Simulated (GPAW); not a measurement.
# MnAu: a ladder in the plane-wave cutoff, part 2 of 2

Two starts of MnAu are run at each rung of the plane-wave cutoff. Which rung is enough?

GPAW 26.7.0; PBE; plane waves with GPAW's PAW setups, scalar-relativistic.

So far, largest spin moment in the augmentation sphere (μB): step 2 (rung 1 (250 eV), start ferro +) 3.76; step 4 (rung 2 (325 eV), start ferro +) 3.76; step 5 (rung 2 (325 eV), start antiferro q=(1/2,1/2,1/2) +-) 3.78; step 6 (rung 3 (400 eV), start ferro +) 3.77; step 7 (rung 3 (400 eV), start antiferro q=(1/2,1/2,1/2) +-) 3.79.

## Step 8: Rung 4 (500 eV), start ferro +

order1.py reads:

```python
import json
import numpy as np
from ase import Atoms
from ase.parallel import paropen, parprint
from gpaw import GPAW

atoms = Atoms(['Mn', 'Au'],
    cell=[[3.20775807, 0.0, 0.0],
         [0.0, 3.20775807, 0.0],
         [0.0, 0.0, 3.20775807]],
    scaled_positions=[[0.5, 0.5, 0.5],
         [0.0, 0.0, 0.0]],
    pbc=True,
    magmoms=[3.5, 0.0])
atoms.calc = GPAW(mode={'name': 'pw', 'ecut': 500},
    xc='PBE',
    kpts={'size': (8, 8, 8), 'gamma': True},
    occupations={'name': 'fermi-dirac', 'width': 0.1},
    convergence={'density': 1e-05, 'energy': 1e-05},
    maxiter=200,
    symmetry={'tolerance': 1e-4},
    txt='order1.txt')
e = atoms.get_potential_energy(force_consistent=True)
res = {'free_energy': e, 'energy_sigma0': atoms.get_potential_energy(), 'fermi_energy': atoms.calc.get_fermi_level()}
res['moments'] = atoms.get_magnetic_moments().tolist()
res['total'] = atoms.get_magnetic_moment()
parprint('site moments (muB):', np.round(res['moments'], 3))
parprint(f"total moment: {res['total']:.3f} muB")
parprint(f'free energy: {e:.6f} eV')
atoms.calc.write('order1.gpw')
with paropen('results.json', 'w') as f:
    json.dump(res, f)
```

Started as:

```console
$ OMP_NUM_THREADS=1 mpirun -n 2 gpaw python order1.py > order1.log
```

The log of the run:

```text
site moments (muB): [3.767 0.064]
total moment: 4.037 muB
free energy: -12.841008 eV

--- order1.txt ---
Input parameters:
  mode=PW(ecut=500),
  convergence={'density': 1e-05, 'energy': 1e-05},
  kpts=MonkhorstPack(size=(8, 8, 8), gamma=True),
  maxiter=200,
  occupations=Occupations(name='fermi-dirac', width=0.1),
  symmetry=Symmetry(tolerance=0.0001),
  xc=XC(name='PBE')

Diagonalizing LCAO Hamiltonian
[...]
|          8 |         4.492 |     1.000 |         4.854 |     1.000 |
[...]
|         17 |        15.098 |     0.000 |        15.542 |     0.000 |
|         18 |        20.401 |     0.000 |        21.621 |     0.000 |
|         19 |        22.158 |     0.000 |        23.286 |     0.000 |
|        ... |               |           |               |           |
|         21 |        32.920 |     0.000 |        33.524 |     0.000 |

No gap
No difference between direct/indirect transitions

[key lines of the parts left out:]
Free energy:     -12.841008
Converged in 13 steps
dipole moment: (-11.143417, -11.143417, -11.143417)  # |e|*Ang
Fermi level: 8.861
```

It took 17 s on 2 MPI ranks of Arm Neoverse V2, shared host; peak memory 0.36 GiB.

Read from the output:

| Quantity | Value |
| --- | --- |
| magnetization | 4.037 μB |
| final state | ferromagnetic |
| largest moment | 3.767 μB |

The largest moment is that of rung 3, at 1.6 times its CPU time.

## Step 9: Rung 4 (500 eV), start antiferro q=(1/2,1/2,1/2) +-

order2.py reads:

```python
import json
import numpy as np
from ase import Atoms
from ase.parallel import paropen, parprint
from gpaw import GPAW

atoms = Atoms(['Mn', 'Mn', 'Au', 'Au'],
    cell=[[6.41551614, 0.0, 0.0],
         [3.20775807, 3.20775807, 0.0],
         [3.20775807, 0.0, 3.20775807]],
    scaled_positions=[[0.75, 0.5, 0.5],
         [0.25, 0.5, 0.5],
         [0.0, 0.0, 0.0],
         [0.5, 0.0, 0.0]],
    pbc=True,
    magmoms=[3.5, -3.5, 0.0, 0.0])
atoms.calc = GPAW(mode={'name': 'pw', 'ecut': 500},
    xc='PBE',
    kpts={'size': (4, 8, 8), 'gamma': True},
    occupations={'name': 'fermi-dirac', 'width': 0.1},
    convergence={'density': 1e-05, 'energy': 1e-05},
    maxiter=200,
    symmetry={'tolerance': 1e-4},
    txt='order2.txt')
e = atoms.get_potential_energy(force_consistent=True)
res = {'free_energy': e, 'energy_sigma0': atoms.get_potential_energy(), 'fermi_energy': atoms.calc.get_fermi_level()}
res['moments'] = atoms.get_magnetic_moments().tolist()
res['total'] = atoms.get_magnetic_moment()
parprint('site moments (muB):', np.round(res['moments'], 3))
parprint(f"total moment: {res['total']:.3f} muB")
parprint(f'free energy: {e:.6f} eV')
atoms.calc.write('order2.gpw')
with paropen('results.json', 'w') as f:
    json.dump(res, f)
```

Started as:

```console
$ OMP_NUM_THREADS=1 mpirun -n 2 gpaw python order2.py > order2.log
```

The log of the run:

```text
UserWarning: Initial realspace grid (35,24,24) inconsistent with symmetries.
UserWarning: Initial realspace grid (35,24,24) inconsistent with symmetries.
UserWarning: Using symmetrized grid: (35,35,35).

UserWarning: Using symmetrized grid: (35,35,35).

site moments (muB): [ 3.79 -3.79 -0.   -0.  ]
total moment: -0.000 muB
free energy: -25.862611 eV

--- order2.txt ---
Input parameters:
  mode=PW(ecut=500),
[...]
|         19 |         5.898 |     1.000 |         5.898 |     1.000 |
[...]
|         29 |        12.062 |     0.000 |        12.062 |     0.000 |
|         30 |        15.195 |     0.000 |        15.195 |     0.000 |
|         31 |        15.195 |     0.000 |        15.195 |     0.000 |
|        ... |               |           |               |           |
|         35 |        15.222 |     0.000 |        15.222 |     0.000 |

No gap
No difference between direct/indirect transitions

[key lines of the parts left out:]
Free energy:     -25.862611
Converged in 13 steps
dipole moment: (-66.936029, -22.312000, -22.312000)  # |e|*Ang
Fermi level: 8.789
```

Run time: 2.3 min. Hardware: 2 MPI ranks; peak memory 0.68 GiB.

This step gave:

| Property | Result |
| --- | --- |
| magnetization | 0 μB |
| final state | antiferromagnetic |
| largest moment | 3.790 μB |

This start lies -90.3 meV a seeded atom from the first, a change of +0.1 meV since rung 3; its largest moment is 3.79 μB.

## Step 10: Rung 5 (650 eV), start ferro +

order1.py is the script of step 8 with these lines changed:

```diff
@@ -14,3 +14,3 @@
     magmoms=[3.5, 0.0])
-atoms.calc = GPAW(mode={'name': 'pw', 'ecut': 500},
+atoms.calc = GPAW(mode={'name': 'pw', 'ecut': 650},
     xc='PBE',
```

Started as:

```console
$ OMP_NUM_THREADS=1 mpirun -n 2 gpaw python order1.py > order1.log
```

The log of the run:

```text
site moments (muB): [3.767 0.064]
total moment: 4.037 muB
free energy: -12.848837 eV

--- order1.txt ---
Input parameters:
  mode=PW(ecut=650),
  convergence={'density': 1e-05, 'energy': 1e-05},
  kpts=MonkhorstPack(size=(8, 8, 8), gamma=True),
  maxiter=200,
  occupations=Occupations(name='fermi-dirac', width=0.1),
  symmetry=Symmetry(tolerance=0.0001),
  xc=XC(name='PBE')

Diagonalizing LCAO Hamiltonian
[...]
|          8 |         4.491 |     1.000 |         4.854 |     1.000 |
[...]
|         17 |        15.098 |     0.000 |        15.542 |     0.000 |
|         18 |        20.400 |     0.000 |        21.621 |     0.000 |
|         19 |        22.157 |     0.000 |        23.285 |     0.000 |
|        ... |               |           |               |           |
|         21 |        32.920 |     0.000 |        33.523 |     0.000 |

No gap
No difference between direct/indirect transitions

[key lines of the parts left out:]
Free energy:     -12.848837
Converged in 13 steps
dipole moment: (-11.143804, -11.143804, -11.143804)  # |e|*Ang
Fermi level: 8.861
```

The job ended after 17 s (2 MPI ranks; peak memory 0.39 GiB).

Read from the output:

```yaml
magnetization: 4.037 μB
final_state: ferromagnetic
largest_moment: 3.767 μB
```

The largest moment is that of rung 4, at 0.96 times its CPU time.

## Step 11: Rung 5 (650 eV), start antiferro q=(1/2,1/2,1/2) +-

order2.py is the script of step 9 with these lines changed:

```diff
@@ -16,3 +16,3 @@
     magmoms=[3.5, -3.5, 0.0, 0.0])
-atoms.calc = GPAW(mode={'name': 'pw', 'ecut': 500},
+atoms.calc = GPAW(mode={'name': 'pw', 'ecut': 650},
     xc='PBE',
```

Started as:

```console
$ OMP_NUM_THREADS=1 mpirun -n 2 gpaw python order2.py > order2.log
```

The log of the run:

```text
UserWarning: Initial realspace grid (40,27,27) inconsistent with symmetries.
UserWarning: Initial realspace grid (40,27,27) inconsistent with symmetries.
UserWarning: Using symmetrized grid: (40,40,40).

UserWarning: Using symmetrized grid: (40,40,40).

site moments (muB): [ 3.79 -3.79 -0.   -0.  ]
total moment: -0.000 muB
free energy: -25.878109 eV

--- order2.txt ---
Input parameters:
  mode=PW(ecut=650),
[...]
|         19 |         5.898 |     1.000 |         5.898 |     1.000 |
[...]
|         29 |        12.062 |     0.000 |        12.062 |     0.000 |
|         30 |        15.195 |     0.000 |        15.195 |     0.000 |
|         31 |        15.195 |     0.000 |        15.195 |     0.000 |
|        ... |               |           |               |           |
|         35 |        15.222 |     0.000 |        15.222 |     0.000 |

No gap
No difference between direct/indirect transitions

[key lines of the parts left out:]
Free energy:     -25.878109
Converged in 13 steps
dipole moment: (-66.938327, -22.312769, -22.312769)  # |e|*Ang
Fermi level: 8.789
```

Run time: 3 min. Hardware: 2 MPI ranks; peak memory 0.87 GiB; 5.9 min of CPU time.

This step gave:

| Quantity | Value |
| --- | --- |
| magnetization | 0 μB |
| final state | antiferromagnetic |
| largest moment | 3.790 μB |

This start lies -90.2 meV a seeded atom from the first, a change of +0.1 meV since rung 4; its largest moment is 3.79 μB.

## Step 12: Rung 6 (800 eV), start ferro +

order1.py is the script of step 10 with these lines changed:

```diff
@@ -14,3 +14,3 @@
     magmoms=[3.5, 0.0])
-atoms.calc = GPAW(mode={'name': 'pw', 'ecut': 650},
+atoms.calc = GPAW(mode={'name': 'pw', 'ecut': 800},
     xc='PBE',
```

Started as:

```console
$ OMP_NUM_THREADS=1 mpirun -n 2 gpaw python order1.py > order1.log
```

The log of the run:

```text
site moments (muB): [3.767 0.064]
total moment: 4.037 muB
free energy: -12.863082 eV

--- order1.txt ---
Input parameters:
  mode=PW(ecut=800),
  convergence={'density': 1e-05, 'energy': 1e-05},
  kpts=MonkhorstPack(size=(8, 8, 8), gamma=True),
  maxiter=200,
  occupations=Occupations(name='fermi-dirac', width=0.1),
  symmetry=Symmetry(tolerance=0.0001),
  xc=XC(name='PBE')

Diagonalizing LCAO Hamiltonian
[...]
|          8 |         4.491 |     1.000 |         4.853 |     1.000 |
[...]
|         17 |        15.098 |     0.000 |        15.542 |     0.000 |
|         18 |        20.399 |     0.000 |        21.620 |     0.000 |
|         19 |        22.156 |     0.000 |        23.283 |     0.000 |
|        ... |               |           |               |           |
|         21 |        32.919 |     0.000 |        33.522 |     0.000 |

No gap
No difference between direct/indirect transitions

[key lines of the parts left out:]
Free energy:     -12.863082
Converged in 13 steps
dipole moment: (-11.145609, -11.145609, -11.145609)  # |e|*Ang
Fermi level: 8.860
```

It took 27 s on 2 MPI ranks; peak memory 0.41 GiB.

Read from the output:

```
magnetization  : 4.037 μB
final state    : ferromagnetic
largest moment : 3.767 μB
```

The largest moment is that of rung 5, at 1.6 times its CPU time.

## Step 13: Rung 6 (800 eV), start antiferro q=(1/2,1/2,1/2) +-

order2.py is the script of step 11 with these lines changed:

```diff
@@ -16,3 +16,3 @@
     magmoms=[3.5, -3.5, 0.0, 0.0])
-atoms.calc = GPAW(mode={'name': 'pw', 'ecut': 650},
+atoms.calc = GPAW(mode={'name': 'pw', 'ecut': 800},
     xc='PBE',
```

Started as:

```console
$ OMP_NUM_THREADS=1 mpirun -n 2 gpaw python order2.py > order2.log
```

The log of the run:

```text
UserWarning: Initial realspace grid (42,30,30) inconsistent with symmetries.
UserWarning: Initial realspace grid (42,30,30) inconsistent with symmetries.
UserWarning: Using symmetrized grid: (42,42,42).

UserWarning: Using symmetrized grid: (42,42,42).

site moments (muB): [ 3.79 -3.79 -0.   -0.  ]
total moment: -0.000 muB
free energy: -25.906584 eV

--- order2.txt ---
Input parameters:
  mode=PW(ecut=800),
[...]
|         19 |         5.897 |     1.000 |         5.897 |     1.000 |
[...]
|         29 |        12.062 |     0.000 |        12.062 |     0.000 |
|         30 |        15.194 |     0.000 |        15.194 |     0.000 |
|         31 |        15.194 |     0.000 |        15.194 |     0.000 |
|        ... |               |           |               |           |
|         35 |        15.222 |     0.000 |        15.222 |     0.000 |

No gap
No difference between direct/indirect transitions

[key lines of the parts left out:]
Free energy:     -25.906584
Converged in 13 steps
dipole moment: (-66.949114, -22.316363, -22.316363)  # |e|*Ang
Fermi level: 8.788
```

Run time: 3.9 min. Hardware: 2 MPI ranks; peak memory 1 GiB.

Numbers from this step:

| Item | Value |
| --- | --- |
| magnetization | 0 μB |
| final state | antiferromagnetic |
| largest moment | 3.790 μB |

This start lies -90.2 meV a seeded atom from the first, a change of +0.0 meV since rung 5; its largest moment is 3.79 μB.

## Step 14: Side by side

Ladder, by row:

| rung | cutoff (eV) | state from the first start | state from the second start | second less first (meV a seeded atom) | moment, first (μB) | moment, second (μB) | CPU time (s) |
| --- | --- | --- | --- | --- | --- | --- | --- |
| 1 | 250 | ferromagnetic | antiferromagnetic | -91.97 | 3.756 | 3.78 | 99.78 |
| 2 | 325 | ferromagnetic | antiferromagnetic | -90.75 | 3.76 | 3.784 | 162.9 |
| 3 | 400 | ferromagnetic | antiferromagnetic | -90.36 | 3.765 | 3.789 | 186.2 |
| 4 | 500 | ferromagnetic | antiferromagnetic | -90.3 | 3.767 | 3.79 | 308.7 |
| 5 | 650 | ferromagnetic | antiferromagnetic | -90.22 | 3.767 | 3.79 | 386.7 |
| 6 | 800 | ferromagnetic | antiferromagnetic | -90.21 | 3.767 | 3.79 | 523.5 |

## Step 15: Outcome

| Quantity | Value |
| --- | --- |
| range of the moment in the table, second start | 3.78 to 3.79 μB |
| range of CPU time | 100 s to 8.7 min |
| range of the energy difference | -92.0 to -90.2 meV a seeded atom |
| first rung from which all stay within 4.5 meV of the last | 1 |

From rung 1 on the result stays within 1.8 meV of the last rung, inside the margin of 4.5 meV set for it, at 19 % of the last rung's cost. The second start ends lower on every rung of the table; whether functional and cell give the true order is another question.

[Logs and program files are shortened in this print: banners, set-up blocks, solver, clock and traceback lines can be left out without a mark of their own.]

[Logs are printed without paths, hosts, clocks, repeated set-up lines and the standing remarks that a program may print on its own settings, such as how far it seeks lower states.]

[Hosts, paths, dates, database ids (printed as entryN), source tags and the programs' standing remarks are cut or masked in the printed files.]

[Where a cell is said to come from a database of computed structures, the database is the Materials Project.]
